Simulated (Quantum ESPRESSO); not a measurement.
# NaI (Fm-3m): phonons against volume

Wanted: mode Grüneisen parameters of NaI and a free-energy fit over volumes.

Measurements to reproduce:
- volume expansion coefficient 135 1e-6/K near room temperature (given in “Descriptors for thermal expansion in solids”, 2017, arXiv:1701.03966)

Program: Quantum ESPRESSO 7.5. Level of theory: DFT PBE, scalar-relativistic, plane waves, GBRV ultrasoft pseudopotentials. Results are calculated unless marked as measured.

### Step 1. The starting structure

The structure is cubic, space group Fm-3m (No. 225). Conventional cell: a = 6.473 Å, b = 6.473 Å, c = 6.473 Å, α = 90.00°, β = 90.00°, γ = 90.00°. Nearest to Na lie 6 I at 3.24 Å. Nearest to I lie 6 Na at 3.24 Å. Farther neighbours and most contacts between anions are not listed.

### Step 2. A first coarse run

Before spending time, one coarse run tells the gap and the pressure of the starting cell.

probe.in reads:

```
&control
   calculation = 'scf'
   prefix = 'x'
   outdir = './tmp'
   pseudo_dir = './pseudo'
   tprnfor = .true.
   tstress = .true.
   verbosity = 'high'
/
&system
   ibrav = 0
   nat = 2
   ntyp = 2
   ecutwfc = 45.0
   ecutrho = 270.0
   occupations = 'smearing'
   smearing = 'gaussian'
   degauss = 0.01
/
&electrons
   conv_thr = 1.0d-07
   mixing_beta = 0.7
   electron_maxstep = 100
/
ATOMIC_SPECIES
 Na     22.9898  Na.upf
 I     126.9045  I.upf
CELL_PARAMETERS angstrom
     0.000000000    3.236400000    3.236400000
     3.236400000    0.000000000    3.236400000
     3.236400000    3.236400000    0.000000000
ATOMIC_POSITIONS crystal
 Na     0.000000000   0.000000000   0.000000000
 I      0.500000000   0.500000000   0.500000000
K_POINTS automatic
 6 6 6 0 0 0
```

Command:

```console
OMP_NUM_THREADS=1 mpirun -n 4 pw.x -nk 4 -in probe.in > probe.out
```

The program printed:

```text
Program PWSCF v.7.5

     This program is part of the open-source Quantum ESPRESSO suite
     for quantum simulation of materials; please cite
         "P. Giannozzi et al., J. Phys.:Condens. Matter 21 395502 (2009);
         "P. Giannozzi et al., J. Phys.:Condens. Matter 29 465901 (2017);
         "P. Giannozzi et al., J. Chem. Phys. 152 154105 (2020);
     in publications or presentations arising from this work. More details at

     Message from routine setup:
     using ibrav=0 with symmetry is DISCOURAGED, use correct ibrav instead

     G-vector sticks info
     --------------------
     sticks:   dense  smooth     PW     G-vecs:    dense   smooth      PW
     Sum        1393     925    283                34327    18643    3119

     Using Slab Decomposition

     bravais-lattice index     =            0
     lattice parameter (alat)  =       8.6492  a.u.
     unit-cell volume          =     457.5233 (a.u.)^3
     number of atoms/cell      =            2
     number of atomic types    =            2
     number of electrons       =        16.00
     number of Kohn-Sham states=           12
     kinetic-energy cutoff     =      45.0000  Ry
     charge density cutoff     =     270.0000  Ry
     scf convergence threshold =      1.0E-07
     mixing beta               =       0.7000
     number of iterations used =            8  plain     mixing
     Exchange-correlation= SLA  PW   PBE  PBE
                           (   1   4   3   4   0   0   0)

     celldm(1)=   8.649202  celldm(2)=   0.000000  celldm(3)=   0.000000
     celldm(4)=   0.000000  celldm(5)=   0.000000  celldm(6)=   0.000000

     crystal axes: (cart. coord. in units of alat)
               a(1) = (   0.000000   0.707107   0.707107 )
               a(2) = (   0.707107   0.000000   0.707107 )
               a(3) = (   0.707107   0.707107   0.000000 )

     reciprocal axes: (cart. coord. in units 2 pi/alat)
               b(1) = ( -0.707107  0.707107  0.707107 )
               b(2) = (  0.707107 -0.707107  0.707107 )
               b(3) = (  0.707107  0.707107 -0.707107 )

     PseudoPot. # 1 for Na read from file:
     ./pseudo/Na.upf
     Pseudo is Ultrasoft, Zval =  9.0
     Using radial grid of  819 points,  5 beta functions with:
                l(1) =   0
                l(2) =   0
                l(3) =   1
                l(4) =   1
                l(5) =   2
     Q(r) pseudized with  8 coefficients,  rinner =    1.250   1.250   1.250
                                                       1.250   1.250

     PseudoPot. # 2 for I  read from file:
     ./pseudo/I.upf
     Pseudo is Ultrasoft + core correction, Zval =  7.0
     Using radial grid of  893 points,  6 beta functions with:
                l(1) =   0
                l(2) =   0
                l(3) =   1
                l(4) =   1
                l(5) =   2
                l(6) =   2
     Q(r) pseudized with  8 coefficients,  rinner =    1.500   1.500   1.500
                                                       1.500   1.500

     atomic species   valence    mass     pseudopotential
     Na                9.00    22.98980     Na( 1.00)
     I                 7.00   126.90450     I ( 1.00)

     48 Sym. Ops., with inversion, found

                                    s                        frac. trans.

      isym =  1     identity

 cryst.   s( 1) = (     1          0          0      )
                  (     0          1          0      )
                  (     0          0          1      )

 cart.    s( 1) = (  1.0000000 -0.0000000  0.0000000 )
                  ( -0.0000000  1.0000000  0.0000000 )
                  ( -0.0000000  0.0000000  1.0000000 )

      isym =  2     180 deg rotation - cart. axis [0,0,1]

 cryst.   s( 2) = (     0          1         -1      )
                  (     1          0         -1      )
                  (     0          0         -1      )

 cart.    s( 2) = ( -1.0000000  0.0000000  0.0000000 )
                  (  0.0000000 -1.0000000  0.0000000 )
                  (  0.0000000 -0.0000000  1.0000000 )

      isym =  3     180 deg rotation - cart. axis [0,1,0]

 cryst.   s( 3) = (     0         -1          1      )
                  (     0         -1          0      )
                  (     1         -1          0      )

 cart.    s( 3) = ( -1.0000000 -0.0000000 -0.0000000 )
                  (  0.0000000  1.0000000 -0.0000000 )
                  (  0.0000000  0.0000000 -1.0000000 )

      isym =  4     180 deg rotation - cart. axis [1,0,0]

 cryst.   s( 4) = (    -1          0          0      )
                  (    -1          0          1      )
                  (    -1          1          0      )

 cart.    s( 4) = (  1.0000000  0.0000000 -0.0000000 )
                  ( -0.0000000 -1.0000000 -0.0000000 )
                  ( -0.0000000 -0.0000000 -1.0000000 )

      isym =  5     180 deg rotation - cart. axis [1,1,0]

 cryst.   s( 5) = (    -1          0          1      )
[...]
cart.    s( 5) = ( -0.0000000  1.0000000 -0.0000000 )
[...]
isym =  6     180 deg rotation - cart. axis [1,-1,0]

 cryst.   s( 6) = (     0         -1          0      )
[...]
cart.    s( 6) = (  0.0000000 -1.0000000 -0.0000000 )
[...]
isym =  7      90 deg rotation - cart. axis [0,0,-1]

 cryst.   s( 7) = (     0          1          0      )
[...]
cart.    s( 7) = (  0.0000000  1.0000000  0.0000000 )
[...]
isym =  8      90 deg rotation - cart. axis [0,0,1]

 cryst.   s( 8) = (     1          0         -1      )
[...]
cart.    s( 8) = ( -0.0000000 -1.0000000  0.0000000 )
[...]
isym =  9     180 deg rotation - cart. axis [1,0,1]

 cryst.   s( 9) = (    -1          1          0      )
[...]
cart.    s( 9) = (  0.0000000  0.0000000  1.0000000 )
[...]
isym = 10     180 deg rotation - cart. axis [-1,0,1]

 cryst.   s(10) = (     0          0         -1      )
[...]
cart.    s(10) = ( -0.0000000  0.0000000 -1.0000000 )
[...]
isym = 11      90 deg rotation - cart. axis [0,1,0]

 cryst.   s(11) = (     0          0          1      )
[...]
cart.    s(11) = ( -0.0000000 -0.0000000  1.0000000 )
[...]
isym = 12      90 deg rotation - cart. axis [0,-1,0]

 cryst.   s(12) = (     1         -1          0      )
[...]
cart.    s(12) = (  0.0000000 -0.0000000 -1.0000000 )
[...]
6.8331   9.1989   9.1989  10.4753

     occupation numbers
     1.0000   1.0000   1.0000   1.0000   1.0000   1.0000   1.0000   1.0000
     0.0000   0.0000   0.0000   0.0000

          k = 0.2357 0.0000-0.0000 (  2333 PWs)   bands (ev):

   -48.7948 -20.7116 -20.7109 -20.7109  -9.1846   1.0107   1.5258   1.5258
     6.4726   8.6853   9.7995  10.3088

     occupation numbers
     1.0000   1.0000   1.0000   1.0000   1.0000   1.0000   1.0000   1.0000
     0.0000   0.0000   0.0000   0.0000

          k = 0.3536 0.1179-0.1179 (  2337 PWs)   bands (ev):

   -48.7948 -20.7135 -20.7111 -20.7110  -9.0585   0.2655   1.3259   1.3630
     7.2265   8.5455   9.0222  10.3080

     occupation numbers
     1.0000   1.0000   1.0000   1.0000   1.0000   1.0000   1.0000   1.0000
     0.0000   0.0000   0.0000   0.0000

          k =-0.2357-0.4714 0.4714 (  2342 PWs)   bands (ev):

   -48.7948 -20.7150 -20.7115 -20.7111  -8.9502  -0.2432   1.0696   1.3285
     7.3977   8.4399   9.7855  10.0271

     occupation numbers
     1.0000   1.0000   1.0000   1.0000   1.0000   1.0000   1.0000   1.0000
     0.0000   0.0000   0.0000   0.0000

          k =-0.1179-0.3536 0.3536 (  2347 PWs)   bands (ev):

   -48.7948 -20.7147 -20.7117 -20.7108  -8.9762  -0.1218   0.9958   1.4507
     7.5775   8.5807   9.6504   9.7586

     occupation numbers
     1.0000   1.0000   1.0000   1.0000   1.0000   1.0000   1.0000   1.0000
     0.0000   0.0000   0.0000   0.0000

          k = 0.0000-0.2357 0.2357 (  2325 PWs)   bands (ev):

[...]
occupation numbers
[...]
k = 0.4714 0.0000-0.0000 (  2357 PWs)   bands (ev):

[...]
occupation numbers
[...]
k =-0.1179-0.5893 0.5893 (  2330 PWs)   bands (ev):

[...]
occupation numbers
[...]
k =-0.0000-0.4714 0.4714 (  2315 PWs)   bands (ev):

[...]
occupation numbers
[...]
k =-0.7071 0.0000 0.0000 (  2346 PWs)   bands (ev):

   -48.7947 -20.7144 -20.7121 -20.7121  -8.8917  -0.1646   0.9937   0.9937
     6.2327   7.2984  11.6134  13.0539

     occupation numbers
     1.0000   1.0000   1.0000   1.0000   1.0000   1.0000   1.0000   1.0000
     0.0000   0.0000   0.0000   0.0000

          k =-0.2357-0.4714 0.7071 (  2336 PWs)   bands (ev):

   -48.7948 -20.7140 -20.7122 -20.7113  -8.9574   0.0570   0.8240   1.2295
     7.6587   8.4884   8.7429  10.7742

     occupation numbers
     1.0000   1.0000   1.0000   1.0000   1.0000   1.0000   1.0000   1.0000
     0.0000   0.0000   0.0000   0.0000

          k =-0.1179-0.3536 0.5893 (  2328 PWs)   bands (ev):

   -48.7948 -20.7142 -20.7126 -20.7116  -8.9051   0.0208   0.5668   1.0919
     7.7617   8.3898   9.6244  10.2623

     occupation numbers
     1.0000   1.0000   1.0000   1.0000   1.0000   1.0000   1.0000   1.0000
     0.0000   0.0000   0.0000   0.0000

          k =-0.7071 0.2357 0.0000 (  2326 PWs)   bands (ev):

   -48.7947 -20.7138 -20.7127 -20.7122  -8.8854   0.0690   0.6336   0.8505
     7.0961   8.2472  10.3183  10.3796

     occupation numbers
     1.0000   1.0000   1.0000   1.0000   1.0000   1.0000   1.0000   1.0000
     0.0000   0.0000   0.0000   0.0000

     the Fermi energy is     2.3076 ev

!    total energy              =    -161.18442733 Ry
     estimated scf accuracy    <       0.00000005 Ry
     smearing contrib. (-TS)   =      -0.00000000 Ry
     internal energy E=F+TS    =    -161.18442733 Ry

     The total energy is F=E-TS. E is the sum of the following terms:
     one-electron contribution =     -85.39180260 Ry
     hartree contribution      =      46.98773760 Ry
     xc contribution           =     -62.82702280 Ry
     ewald contribution        =     -59.95333953 Ry

     convergence has been achieved in   6 iterations

     Forces acting on atoms (cartesian axes, Ry/au):

     atom    1 type  1   force =    -0.00000000    0.00000000   -0.00000000
     atom    2 type  2   force =     0.00000000   -0.00000000    0.00000000
     The non-local contrib.  to forces
     atom    1 type  1   force =     0.00000000    0.00000000    0.00000000
     atom    2 type  2   force =     0.00000000   -0.00000000   -0.00000000
     The ionic contribution  to forces
     atom    1 type  1   force =    -0.00000000   -0.00000000   -0.00000000
     atom    2 type  2   force =    -0.00000000    0.00000000   -0.00000000
     The local contribution  to forces
     atom    1 type  1   force =    -0.00000000   -0.00000000   -0.00000000
     atom    2 type  2   force =    -0.00000000    0.00000000    0.00000000
     The core correction contribution to forces
     atom    1 type  1   force =     0.00000000    0.00000000    0.00000000
     atom    2 type  2   force =    -0.00000000    0.00000000   -0.00000000
     The Hubbard contrib.    to forces
     atom    1 type  1   force =     0.00000000    0.00000000    0.00000000
     atom    2 type  2   force =     0.00000000    0.00000000    0.00000000
     The SCF correction term to forces
     atom    1 type  1   force =     0.00000000   -0.00000000    0.00000000
     atom    2 type  2   force =    -0.00000000    0.00000000   -0.00000000

     Total force =     0.000000     Total SCF correction =     0.000000

     Computing stress (Cartesian axis) and pressure

          total   stress  (Ry/bohr**3)                   (kbar)     P=        4.54
   0.00003090   0.00000000  -0.00000000            4.54        0.00       -0.00
  -0.00000000   0.00003090   0.00000000           -0.00        4.54        0.00
   0.00000000  -0.00000000   0.00003090            0.00       -0.00        4.54

     kinetic stress (kbar)   5046.27      0.00      0.00
                                0.00   5046.27      0.00
                                0.00      0.00   5046.27

     local   stress (kbar)   8874.30      0.00     -0.00
                                0.00   8874.30      0.00
                               -0.00      0.00   8874.30

     nonloc. stress (kbar) -10212.90     -0.00     -0.00
                               -0.00 -10212.90     -0.00
                               -0.00     -0.00 -10212.90

     hartree stress (kbar)   5035.91      0.00      0.00
                                0.00   5035.91     -0.00
                                0.00     -0.00   5035.91

     exc-cor stress (kbar)  11624.82     -0.00      0.00
                               -0.00  11624.82      0.00
                                0.00      0.00  11624.82

     corecor stress (kbar) -13938.35     -0.00     -0.00
                               -0.00 -13938.35     -0.00
                               -0.00     -0.00 -13938.35

     ewald   stress (kbar)  -6425.50      0.00     -0.00
                                0.00  -6425.50      0.00
                               -0.00      0.00  -6425.50

     hubbard stress (kbar)      0.00      0.00      0.00
                                0.00      0.00      0.00
                                0.00      0.00      0.00

     DFT-D   stress (kbar)      0.00      0.00      0.00
[...]
XDM     stress (kbar)      0.00      0.00      0.00
[...]
dft-nl  stress (kbar)      0.00      0.00      0.00
                                0.00      0.00      0.00
                                0.00      0.00      0.00

     TS-vdW  stress (kbar)      0.00      0.00      0.00
                                0.00      0.00      0.00
                                0.00      0.00      0.00

     MDB     stress (kbar)      0.00      0.00      0.00
                                0.00      0.00      0.00
                                0.00      0.00      0.00

     3D-RISM stress (kbar)      0.00      0.00      0.00
                                0.00      0.00      0.00
                                0.00      0.00      0.00

     Writing all to output data dir ./tmp/x.save/ :
     XML data file, charge density, pseudopotentials, collected wavefunctions

   JOB DONE.
```

Elapsed: 6.7 s, on 4 MPI ranks of Intel Xeon Platinum 8375C at 2.90GHz (Ice Lake), shared host; 26 s of CPU time.

Numbers from this step:

- volume per atom: 33.90 Å³
- pressure: 0.454 GPa
- gap on the k-mesh: 3.640 eV

The start is under 0.45 GPa at this level and looks like an insulator or semiconductor on this mesh.

(Part 1 of 8 ends here.)

[Logs are printed without paths, hosts, clocks, repeated set-up lines and the standing remarks that a program may print on its own settings, such as how far it seeks lower states.]

[Hosts, paths, dates, database ids (printed as entryN), source tags and the programs' standing remarks are cut or masked in the printed files.]

[A step with changed settings may run another functional than the one named; its input shows which.]

[Pressures of single members of a volume series are the stress at the run's cutoff; with an incomplete basis they can lie off −dE/dV of the same runs, and they are not shown converged.]
